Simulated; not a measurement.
# Collinear magnetic orders of MnCuAs, part 2 of 2

Does MnCuAs prefer parallel or opposed moments?

Plane-wave spin-polarised DFT; first run at PBE; each input names its own settings.

So far, largest site moment (μB): step 2 (run 1 (ferro ++)) 3.37; step 3 (order 2, typed as antiferro +−) 3.37; step 4 (order 3, typed as antiferro q=(0,0,1/2) +−+−) 3.38.

In doubt: warnings of the run leave room for a lower electronic state (steps 5, 6, 7), so energies may not be the lowest and differences between runs may mislead.

## 5. Run 4 (antiferro q=(1/2,1/2,1/2) +−+−)

Level of this step: PBE; plane-wave spin-polarised DFT, collinear, default PAW files, self-consistent single point.

A self-consistent run from these starting moments shows which magnetic state they lead to.

The cell is doubled to 12 atoms to hold this order.

This run holds the same structure in another cell (a 3.699 → 7.399 Å, b 3.699 → 5.232 Å, c 12.817 → 7.400 Å, α 90.0 → 69.3°, β 90.0 → 60.0°, γ 90.0 → 45.0°).

input.yaml

```yaml
crystal:
  lattice:
    - [7.398982, 0.0, 0.0]
    - [3.699491, 3.699491, 0.0]
    - [3.699491, 0.0, 6.408422]
  atoms:
    - { symbol: Mn, position: [0.66799, 0.5, 0.16402], spin: 3.5 }
    - { symbol: Mn, position: [0.16799, 0.5, 0.16402], spin: -3.5 }
    - { symbol: Mn, position: [0.83201, 0.0, 0.83598], spin: 3.5 }
    - { symbol: Mn, position: [0.33201, 0.0, 0.83598], spin: -3.5 }
    - { symbol: Cu, position: [0.75, 0.0, 0.5] }
    - { symbol: Cu, position: [0.25, 0.0, 0.5] }
    - { symbol: Cu, position: [0.75, 0.5, 0.5] }
    - { symbol: Cu, position: [0.25, 0.5, 0.5] }
    - { symbol: As, position: [0.361877, 0.5, 0.776246] }
    - { symbol: As, position: [0.861877, 0.5, 0.776246] }
    - { symbol: As, position: [0.138123, 0.0, 0.223754] }
    - { symbol: As, position: [0.638123, 0.0, 0.223754] }
magnetization:
  spin_polarized: true
kpoints:
  mp_grid: { grid: [10, 10, 10] }
hamiltonian:
  xc: pbe
scf:
  occupations: { method: fermi_dirac, width: 0.1 }
checkpoint:
  write: ground.run
  compress: false
  write_wavefunctions: false
  write_every: 100000
```

Command:

```bash
dft run input.yaml --threads 4 --pin off --max-ram 8192MiB --backend cpu --events-out ev --progress --plain --runs-dir out
```

Numbers of over 12 decimals in the logs are rounded to 6 here.

Log:

```text
[...]
Crystal: 12 atoms, lattice volume = 175.414 Å³
Basis set: ecut = 420 eV, 3429 PW (Γ)
Bands: 126, of which v1, the nominal top of the filled ones, is band 98 counted from 1 (97 counted from 0)
Symmetry: 8 space group operations
[...]
k-points: 171 of 1000
[...]
Starting moments: Σ|m| = 14 μB on 4 of 12 sites
[...]
Free energy (F): -61520.978745 eV
[...]
Internal energy: -61520.783946 eV  (E = F + TS)
E sigma→0 (E₀):  -61520.881346 eV
Entropy (-TS):   -0.194799 eV (-16.233 meV/atom)
Fermi energy:    15.404423 eV
[...]
[key lines of the parts left out:]
SCF converged after 14 iterations
Magnetization: 0.0000 μB (98.0000 up, 98.0000 down)
```

It took 2 min on 4 threads of Arm Neoverse V2, shared host; peak memory 4.1 GiB.

The run ends antiferromagnetic, with moments up to 3.36 μB, 23.9 meV an atom below the first run in free energy.

## 6. Order 5, typed as antiferro q=(0,1/2,1/2) +−+−

The cell is doubled to 12 atoms to hold this order.

This run holds the same structure in another cell (a 7.399 → 3.699 Å, b 5.232 → 7.399 Å, α 69.3 → 60.0°, β 60.0 → 90.0°, γ 45.0 → 90.0°).

input.yaml, the sections that differ from step 5:

```yaml
crystal:
  lattice:
    - [3.699491, 0.0, 0.0]
    - [0.0, 7.398982, 0.0]
    - [0.0, 3.699491, 6.408422]
  atoms:
    - { symbol: Mn, position: [0.0, 0.16799, 0.16402], spin: 3.5 }
    - { symbol: Mn, position: [0.0, 0.66799, 0.16402], spin: -3.5 }
    - { symbol: Mn, position: [0.5, 0.58201, 0.83598], spin: 3.5 }
    - { symbol: Mn, position: [0.5, 0.08201, 0.83598], spin: -3.5 }
    - { symbol: Cu, position: [0.0, 0.75, 0.5] }
    - { symbol: Cu, position: [0.0, 0.25, 0.5] }
    - { symbol: Cu, position: [0.5, 0.0, 0.5] }
    - { symbol: Cu, position: [0.5, 0.5, 0.5] }
    - { symbol: As, position: [0.0, 0.861877, 0.776246] }
    - { symbol: As, position: [0.0, 0.361877, 0.776246] }
    - { symbol: As, position: [0.5, 0.888123, 0.223754] }
    - { symbol: As, position: [0.5, 0.388123, 0.223754] }
kpoints:
  mp_grid: { grid: [10, 6, 6] }
# magnetization, hamiltonian, scf, checkpoint: as in step 5
```

Log:

```text
[...]
Crystal: 12 atoms, lattice volume = 175.414 Å³
Basis set: ecut = 420 eV, 3421 PW (Γ)
Bands: 126, of which v1, the nominal top of the filled ones, is band 98 counted from 1 (97 counted from 0)
Symmetry: 4 space group operations
[...]
k-points: 120 of 360
[...]
Starting moments: Σ|m| = 14 μB on 4 of 12 sites
[...]
Free energy (F): -61520.771038 eV
[...]
Internal energy: -61520.572152 eV  (E = F + TS)
E sigma→0 (E₀):  -61520.671595 eV
Entropy (-TS):   -0.198886 eV (-16.574 meV/atom)
Fermi energy:    15.431123 eV
[...]
[key lines of the parts left out:]
SCF converged after 14 iterations
Magnetization: 0.0000 μB (98.0000 up, 98.0000 down)
```

It took 89 s on 4 threads; peak memory 3.2 GiB.

The run ends antiferromagnetic, with moments up to 3.36 μB, 6.64 meV an atom below the first run in free energy.

## 7. Run 6 (antiferro q=(0,1/2,0) +−+−)

The cell is doubled to 12 atoms to hold this order.

This run holds the same structure in another cell (c 7.400 → 6.408 Å, α 60.0 → 90.0°).

input.yaml, the sections that differ from step 6:

```yaml
crystal:
  lattice:
    - [3.699491, 0.0, 0.0]
    - [0.0, 7.398982, 0.0]
    - [0.0, 0.0, 6.408422]
  atoms:
    - { symbol: Mn, position: [0.0, 0.25, 0.16402], spin: 3.5 }
    - { symbol: Mn, position: [0.0, 0.75, 0.16402], spin: -3.5 }
    - { symbol: Mn, position: [0.5, 0.0, 0.83598], spin: 3.5 }
    - { symbol: Mn, position: [0.5, 0.5, 0.83598], spin: -3.5 }
    - { symbol: Cu, position: [0.0, 0.0, 0.5] }
    - { symbol: Cu, position: [0.0, 0.5, 0.5] }
    - { symbol: Cu, position: [0.5, 0.25, 0.5] }
    - { symbol: Cu, position: [0.5, 0.75, 0.5] }
    - { symbol: As, position: [0.0, 0.25, 0.776246] }
    - { symbol: As, position: [0.0, 0.75, 0.776246] }
    - { symbol: As, position: [0.5, 0.0, 0.223754] }
    - { symbol: As, position: [0.5, 0.5, 0.223754] }
kpoints:
  mp_grid: { grid: [10, 5, 6] }
# magnetization, hamiltonian, scf, checkpoint: as in step 6
```

Log:

```text
[...]
Crystal: 12 atoms, lattice volume = 175.414 Å³
Basis set: ecut = 420 eV, 3437 PW (Γ)
Bands: 126, of which v1, the nominal top of the filled ones, is band 98 counted from 1 (97 counted from 0)
Symmetry: 4 space group operations
[...]
k-points: 96 of 300
[...]
Starting moments: Σ|m| = 14 μB on 4 of 12 sites
[...]
Free energy (F): -61520.690509 eV
[...]
Internal energy: -61520.479222 eV  (E = F + TS)
E sigma→0 (E₀):  -61520.584865 eV
Entropy (-TS):   -0.211288 eV (-17.607 meV/atom)
Fermi energy:    15.420257 eV
[...]
[key lines of the parts left out:]
SCF converged after 14 iterations
Magnetization: 0.0000 μB (98.0000 up, 98.0000 down)
```

The job ended after 70 s (4 threads; peak memory 2.6 GiB).

The run ends antiferromagnetic, with moments up to 3.35 μB, 0.0740 meV an atom above the first run in free energy.

## 8. The states side by side

Lowest of the starts tried; no proof of the ground state. Ranking, by row:

```tsv
typed order	final state	order kept	energy over the lowest (meV an atom)	energy (meV a magnetic atom)	largest moment (μB)	net moment (μB a cell)	atoms
antiferro +-	antiferromagnetic	yes	0	0	3.366	0	6
antiferro q=(0,0,1/2) +-+-	antiferromagnetic	yes	10.08	30.24	3.378	0	12
antiferro q=(1/2,1/2,1/2) +-+-	antiferromagnetic	yes	25.19	75.58	3.365	0	12
antiferro q=(0,1/2,1/2) +-+-	antiferromagnetic	yes	42.5	127.5	3.355	0	12
ferro ++	ferromagnetic	yes	49.14	147.4	3.373	7.158	6
antiferro q=(0,1/2,0) +-+-	antiferromagnetic	yes	49.21	147.6	3.349	0	12
```

## 9. What came out

| Quantity | Value |
| --- | --- |
| lowest state found | antiferromagnetic (typed antiferro +−) |
| largest site moment in that state | 3.37 μB |
| net moment a cell in that state | 0 μB |
| next state | antiferromagnetic, 30.2 meV a magnetic atom higher |

**Reading.** Of the runs that finished, the antiferromagnetic state from the start «antiferro +−» lies lowest, with moments up to 3.37 μB, 30 meV a magnetic atom below the next, another antiferromagnetic state. The moments on Mn change by no more than 1 % between the orders, so they keep their size.

Caveats: The k meshes of the cells are not all equivalent, which blurs small differences. Only free energies at a smearing of 0.1 eV are compared; with states at the Fermi level the differences shift at zero width. Only 6 distinct collinear end states were compared; further patterns, canted and longer-period orders are not in the ranking. The cell is a computed entry of a database, at its computed volume; whether it is the phase that this substance takes at low temperature was not checked, so the results belong to this structure alone.

[Logs and program files are shortened in this print: banners, set-up blocks, solver, clock and traceback lines can be left out without a mark of their own.]

[Logs are printed without paths, hosts, clocks, repeated set-up lines and the standing remarks that a program may print on its own settings, such as how far it seeks lower states.]

[Hosts, paths, dates, database ids (printed as entryN), source tags and the programs' standing remarks are cut or masked in the printed files.]

[Where a cell is said to come from a database of computed structures, the database is the Materials Project.]
